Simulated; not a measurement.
**Sr4P2O (I4/mmm): the host for defect calculations**

Aim: the runs on the perfect crystal Sr4P2O (I4/mmm) that a defect calculation needs first.

Method: plane-wave PAW DFT, PBEsol; single point of the host's primitive cell on a dense mesh, in the first sound run; inputs show where later runs differ.

## Step 1: The starting structure

It takes space group I4/mmm (No. 139, tetragonal). Conventional cell: a = 4.761 Å, b = 4.761 Å, c = 15.822 Å, α = 90.00°, β = 90.00°, γ = 90.00°. Nearest to Sr lie 1 O at 2.77 Å and 5 P at 3.01 to 3.43 Å. Sr has 2 O at 2.38 Å and 4 P at 3.20 Å nearest. Nearest to P lie 9 Sr at 3.01 to 3.43 Å. Nearest to O lie 6 Sr at 2.38 to 2.77 Å. Farther neighbours and most contacts between anions are not listed.

## Step 2: Primitive cell on a dense mesh

A dense mesh gives the host's converged energy, against which the supercell's sampling is tested.

The input, dense/input.yaml:

```yaml
crystal:
  lattice:
    - [-2.3802618953, 2.3802618953, 7.9111591764]
    - [2.3802618953, -2.3802618953, 7.9111591764]
    - [2.3802618953, 2.3802618953, -7.9111591764]
  atoms:
    - { symbol: Sr, position: [0.6751251326, 0.6751251326, 0.0] }
    - { symbol: Sr, position: [0.3248748674, 0.3248748674, 0.0] }
    - { symbol: Sr, position: [0.5, 0.0, 0.5] }
    - { symbol: Sr, position: [0.0, 0.5, 0.5] }
    - { symbol: P, position: [0.8650906615, 0.8650906615, 0.0] }
    - { symbol: P, position: [0.1349093385, 0.1349093385, 0.0] }
    - { symbol: O, position: [0.5, 0.5, 0.0] }
basis:
  ecutwfc: 420
  xc_grid: 2
hamiltonian:
  xc: pbesol
kpoints:
  mp_grid: { grid: [8, 8, 8] }
scf:
  occupations: { method: fermi_dirac, width: 0.01 }
  max_iter: 80
```

The run is started by

```console
dft run input.yaml --threads 4 --pin off --max-ram 7536MiB --backend cpu --events-out ev --progress --plain --runs-dir out
```

Numbers of over 12 decimals in the logs are rounded to 6 here.

Output:

```text
[... repeated set-up lines and file paths are left out, and long positions are rounded to six places ...]
basis.fft_grid_basis auto: the FFT boxes are laid along the combinations [[1, 0, 1], [0, 1, 1], [0, 0, 1]] of the cell's own vectors, 4.761, 4.761 and 8.598 Å long. The dense box has 32×32×60 points. [...]
Engine: dft, x86_64-unknown-linux-gnu
Pseudopotentials: kind: paw
Pseudopotential: Sr, paw, valence charge 10, recommended cutoff 420 eV (normal), Sr.paw
Pseudopotential: P, paw, valence charge 5, recommended cutoff 420 eV (normal), P.paw
Pseudopotential: O, paw, valence charge 6, recommended cutoff 420 eV (normal), O.paw
Functional definition: PBEsol
  exchange = pbesol_x
  correlation = pbesol_c
Crystal: 7 atoms, lattice volume = 179.287 Å³
Basis set: ecut = 420 eV, 3507 PW (Γ), FFT grids on a1+a3, a2+a3, a3, exchange–correlation on 64×64×120 points (8 copies of the dense FFT grid, shifted against one another)
Bands: 35, of which v1, the nominal top of the filled ones, is band 28 counted from 1 (27 counted from 0)
Symmetry: 16 space group operations
Space group: I4/mmm (ITA 139), of the structure as read, at distance tolerance 5.6e-5 Å
k-points: 59 of 512
Non-local potential: Sr, projectors of the file, l = 0: 3, l = 1: 2, l = 2: 2
Non-local potential: P, projectors of the file, l = 0: 2, l = 1: 2, l = 2: 2
Non-local potential: O, projectors of the file, l = 0: 2, l = 1: 2, l = 2: 1
PAW form: soft (Blöchl's): semilocal exchange-correlation on the pseudo side does not see the compensation charge
PAW frozen core: Sr, regenerated for the run's functional, and the local potential with it (the file was generated under x = pbe(κ = 0.804, μ = 0.219515), c = pbe(β = 0.066725))
PAW frozen core: P, regenerated for the run's functional, and the local potential with it (the file was generated under x = pbe(κ = 0.804, μ = 0.219515), c = pbe(β = 0.066725))
PAW frozen core: O, regenerated for the run's functional, and the local potential with it (the file was generated under x = pbe(κ = 0.804, μ = 0.219515), c = pbe(β = 0.066725))
PAW one-centre angular grid: Sr, 110 points (default); XC on 64 Gauss nodes
PAW one-centre angular grid: P, 110 points (default); XC on 64 Gauss nodes
PAW one-centre angular grid: O, 110 points (default); XC on 64 Gauss nodes
Initial density: superposition of atomic densities (neutral atoms: chi_scale 0, normalization atom), corrected by the library's trained network
Initial wavefunctions: pseudopotential atomic-orbital guess
Functional: x = pbesol(κ = 0.804, μ = 0.123457), c = pbesol(β = 0.046)
SCF iter   1: F=—  HF=-16018.396914 eV  |F-HF|=—  |Δ(HF+E_count)|=         —  Δρ=7.77e-3  dr2=1.25e-1  ethr=1.77e-3  ⟨swp⟩=14.2  Hψ=15065  notcnv=0
preconditioner: auto → Resta (q_TF=auto, 2.247 Å⁻¹)  ε∞=3.1  [insulator: Δε(μ)=1.009 eV  Ē_g=13.394 eV  σ=0.010 eV  W_gap=1.00  n_scr=32 (ndim 8)  ℏωp=19.2 eV  f_vac=0.000  D(μ)=0.00/eV (n_scr^D=0)  ε∞_Penn≈3.1]
SCF iter   2: F=—  HF=-16018.372906 eV  |F-HF|=—  |Δ(HF+E_count)|=   2.40e-2  Δρ=4.03e-3  dr2=2.12e-2  ethr=2.23e-4  ⟨swp⟩=3.2  Hψ=4462  notcnv=0  defer=105
SCF iter   3: F=—  HF=-16018.368546 eV  |F-HF|=—  |Δ(HF+E_count)|=   4.36e-3  Δρ=8.77e-4  dr2=1.71e-3  ethr=3.78e-5  ⟨swp⟩=2.6  Hψ=3755  notcnv=0  defer=57
automatic band count: iteration 3 solves 34 bands in place of 35: the levels show a gap, and the empty bands left out lie too high to hold charge; the band table lists the bands solved (type scf.n_extra_bands for more)
SCF iter   4: F=—  HF=-16018.368381 eV  |F-HF|=—  |Δ(HF+E_count)|=   1.65e-4  Δρ=2.82e-4  dr2=1.44e-4  ethr=3.06e-6  ⟨swp⟩=2.0  Hψ=2594  notcnv=0  defer=57
SCF iter   5: F=—  HF=-16018.368378 eV  |F-HF|=—  |Δ(HF+E_count)|=   2.95e-6  Δρ=4.50e-5  dr2=4.08e-6  ethr=2.57e-7  ⟨swp⟩=2.4  Hψ=2882  notcnv=0  defer=57
SCF iter   6: F=—  HF=-16018.368380 eV  |F-HF|=—  |Δ(HF+E_count)|=   2.18e-6  Δρ=1.09e-5  dr2=3.94e-7  ethr=7.29e-9  ⟨swp⟩=2.5  Hψ=3166  notcnv=0  defer=57
SCF iter   7: F=-16018.368380 eV  HF=-16018.368380 eV  |F-HF|=3.51e-8  |Δ(HF+E_count)|=   1.12e-7  Δρ=3.34e-6  dr2=6.31e-8  ethr=3.20e-10  ⟨swp⟩=3.4  Hψ=5135  notcnv=0
SCF 1 converged in 7 iterations: F = -16018.368380 eV  dr2 = 6.31e-8
  greatest PAW one-centre occupation: 0.987 electrons in one spin orbital (limit 2), on the Sr atom at site 2 (counted from 0), in its partial waves of l = 0
SCF converged after 7 iterations
Free energy (F): -16018.368380 eV
Harris-Foulkes:  -16018.368380 eV  (|F-HF|=3.51e-8)
Internal energy: -16018.368380 eV  (E = F + TS)
E sigma→0 (E₀):  -16018.368380 eV
Fermi energy:    7.909168 eV
--- Per-component energies (eV) ---
  E_band       = -356.181160
  E_kinetic    = 1298.907528
  E_local      = -3465.712309  (includes V_loc(G=0)·N_el)
  E_nonlocal   = 930.030452
  E_hartree    = 981.435503
  E_xc         = -884.573282
  E_vxc        = -865.066173  (∫ρ·V_xc dr)
  E_paw        = -11838.280932  (= ΣΔE_a)
  E_vpaw       = -217.210792  (= ΣTr[D̂ρ^β])
  E_aug_tail   = 0.002424  (compensation charges beyond the density's cutoff)
  E_ewald      = -3040.842634
  E_core_change = 0.664870  (= ΣΔE_core)
  E_smearing   = -0.000000  (= −TS)
  E_closure    = -0.000000  (closes the sum)
  Σ components = -16018.368380   (vs F -16018.368380, Δ=0.00e0)
```

Run time: 4.3 s. Hardware: 4 threads of Intel Xeon Platinum 8375C at 2.90GHz (Ice Lake), shared host; peak memory 0.66 GiB; 16 s of CPU time.

In the SCF lines HF is the Harris–Foulkes energy and dr2 the Hartree energy of the density residual, in eV; the loop may stop once dr2 is under the threshold and the program's other checks hold. Hψ counts applications of the Hamiltonian.

## Step 3: Self-consistent run

This step: plane-wave PAW DFT, PBEsol; single point of the defect-free supercell, a test of its k-points.

System of this step: Sr4P2O (I4/mmm). The cell holds 56 atoms: 32 Sr, 16 P and 8 O. Cell: a = 9.521 Å, b = 9.521 Å, c = 15.822 Å, α = 90.0°, β = 90.0°, γ = 90.0°.

The input, pristine.sampling/input.yaml:

```yaml
crystal:
  lattice:
    - [9.5210475814, 0.0, 0.0]
    - [0.0, 9.5210475814, 0.0]
    - [0.0, 0.0, 15.8223183528]
  atoms:
    - { symbol: Sr, position: [0.0, 0.0, 0.6751251326] }
    - { symbol: Sr, position: [0.25, 0.25, 0.1751251326] }
    - { symbol: Sr, position: [0.0, 0.0, 0.3248748674] }
    - { symbol: Sr, position: [0.25, 0.25, 0.8248748674] }
    - { symbol: Sr, position: [0.0, 0.25, 0.0] }
    - { symbol: Sr, position: [0.25, 0.0, 0.5] }
    - { symbol: Sr, position: [0.0, 0.25, 0.5] }
    - { symbol: Sr, position: [0.25, 0.0, 0.0] }
    - { symbol: P, position: [0.0, 0.0, 0.8650906615] }
    - { symbol: P, position: [0.25, 0.25, 0.3650906615] }
    - { symbol: P, position: [0.0, 0.0, 0.1349093385] }
    - { symbol: P, position: [0.25, 0.25, 0.6349093385] }
    - { symbol: O, position: [0.0, 0.0, 0.5] }
    - { symbol: O, position: [0.25, 0.25, 0.0] }
    - { symbol: Sr, position: [0.0, 0.5, 0.6751251326] }
    - { symbol: Sr, position: [0.25, 0.75, 0.1751251326] }
    - { symbol: Sr, position: [0.0, 0.5, 0.3248748674] }
    - { symbol: Sr, position: [0.25, 0.75, 0.8248748674] }
    - { symbol: Sr, position: [0.0, 0.75, 0.0] }
    - { symbol: Sr, position: [0.25, 0.5, 0.5] }
    - { symbol: Sr, position: [0.0, 0.75, 0.5] }
    - { symbol: Sr, position: [0.25, 0.5, 0.0] }
    - { symbol: P, position: [0.0, 0.5, 0.8650906615] }
    - { symbol: P, position: [0.25, 0.75, 0.3650906615] }
    - { symbol: P, position: [0.0, 0.5, 0.1349093385] }
    - { symbol: P, position: [0.25, 0.75, 0.6349093385] }
    - { symbol: O, position: [0.0, 0.5, 0.5] }
    - { symbol: O, position: [0.25, 0.75, 0.0] }
    - { symbol: Sr, position: [0.5, 0.0, 0.6751251326] }
    - { symbol: Sr, position: [0.75, 0.25, 0.1751251326] }
    - { symbol: Sr, position: [0.5, 0.0, 0.3248748674] }
    - { symbol: Sr, position: [0.75, 0.25, 0.8248748674] }
    - { symbol: Sr, position: [0.5, 0.25, 0.0] }
    - { symbol: Sr, position: [0.75, 0.0, 0.5] }
    - { symbol: Sr, position: [0.5, 0.25, 0.5] }
    - { symbol: Sr, position: [0.75, 0.0, 0.0] }
    - { symbol: P, position: [0.5, 0.0, 0.8650906615] }
    - { symbol: P, position: [0.75, 0.25, 0.3650906615] }
    - { symbol: P, position: [0.5, 0.0, 0.1349093385] }
    - { symbol: P, position: [0.75, 0.25, 0.6349093385] }
    - { symbol: O, position: [0.5, 0.0, 0.5] }
    - { symbol: O, position: [0.75, 0.25, 0.0] }
    - { symbol: Sr, position: [0.5, 0.5, 0.6751251326] }
    - { symbol: Sr, position: [0.75, 0.75, 0.1751251326] }
    - { symbol: Sr, position: [0.5, 0.5, 0.3248748674] }
    - { symbol: Sr, position: [0.75, 0.75, 0.8248748674] }
    - { symbol: Sr, position: [0.5, 0.75, 0.0] }
    - { symbol: Sr, position: [0.75, 0.5, 0.5] }
    - { symbol: Sr, position: [0.5, 0.75, 0.5] }
    - { symbol: Sr, position: [0.75, 0.5, 0.0] }
    - { symbol: P, position: [0.5, 0.5, 0.8650906615] }
    - { symbol: P, position: [0.75, 0.75, 0.3650906615] }
    - { symbol: P, position: [0.5, 0.5, 0.1349093385] }
    - { symbol: P, position: [0.75, 0.75, 0.6349093385] }
    - { symbol: O, position: [0.5, 0.5, 0.5] }
    - { symbol: O, position: [0.75, 0.75, 0.0] }
basis:
  ecutwfc: 420
  xc_grid: 2
hamiltonian:
  xc: pbesol
kpoints:
  mp_grid: { grid: [1, 1, 1], shift: [0.25, 0.25, 0.25] }
scf:
  occupations: { method: fermi_dirac, width: 0.01 }
  max_iter: 80
```

Output:

```text
[...]
Crystal: 56 atoms, lattice volume = 1434.299 Å³
Basis set: ecut = 420 eV, 28029 PW (Γ), exchange–correlation on 128×128×216 points (8 copies of the dense FFT grid, shifted against one another)
Bands: 280, of which v1, the nominal top of the filled ones, is band 224 counted from 1 (223 counted from 0)
Symmetry: 32 space group operations
k-points: 1
[...]
SCF iter   1: F=—  HF=-128147.312106 eV  |F-HF|=—  |Δ(HF+E_count)|=         —  Δρ=7.80e-3  dr2=1.02e0  ethr=1.77e-3  ⟨swp⟩=15.0  Hψ=2110  notcnv=0  defer=7
[...]
SCF iter   7: F=-128147.073747 eV  HF=-128147.073747 eV  |F-HF|=2.47e-7  |Δ(HF+E_count)|=   1.23e-6  Δρ=2.69e-6  dr2=3.92e-7  ethr=2.23e-10  ⟨swp⟩=4.0  Hψ=584  notcnv=0
SCF 1 converged in 7 iterations: F = -128147.073747 eV  dr2 = 3.92e-7
[...]
SCF converged after 7 iterations
Free energy (F): -128147.073747 eV
[...]
Internal energy: -128147.073747 eV  (E = F + TS)
E sigma→0 (E₀):  -128147.073747 eV
Fermi energy:    8.190819 eV
[...]
```

It took 6 s on 4 threads; peak memory 2.2 GiB; 21 s of CPU time.

This step gave:

| Property | Result |
| --- | --- |
| energy over dense mesh | -0.002263 eV/atom |

(Part 1 of 2 ends here.)

[Logs are printed without paths, hosts, clocks, repeated set-up lines and the standing remarks that a program may print on its own settings, such as how far it seeks lower states.]

[Hosts, paths, dates, database ids (printed as entryN), source tags and the programs' standing remarks are cut or masked in the printed files.]

[Runs of the host that timed out are not shown.]

[For some hosts the program warned that the k-mesh of the response run may be too coarse for force constants and the static dielectric constant; such warnings are not always shown.]
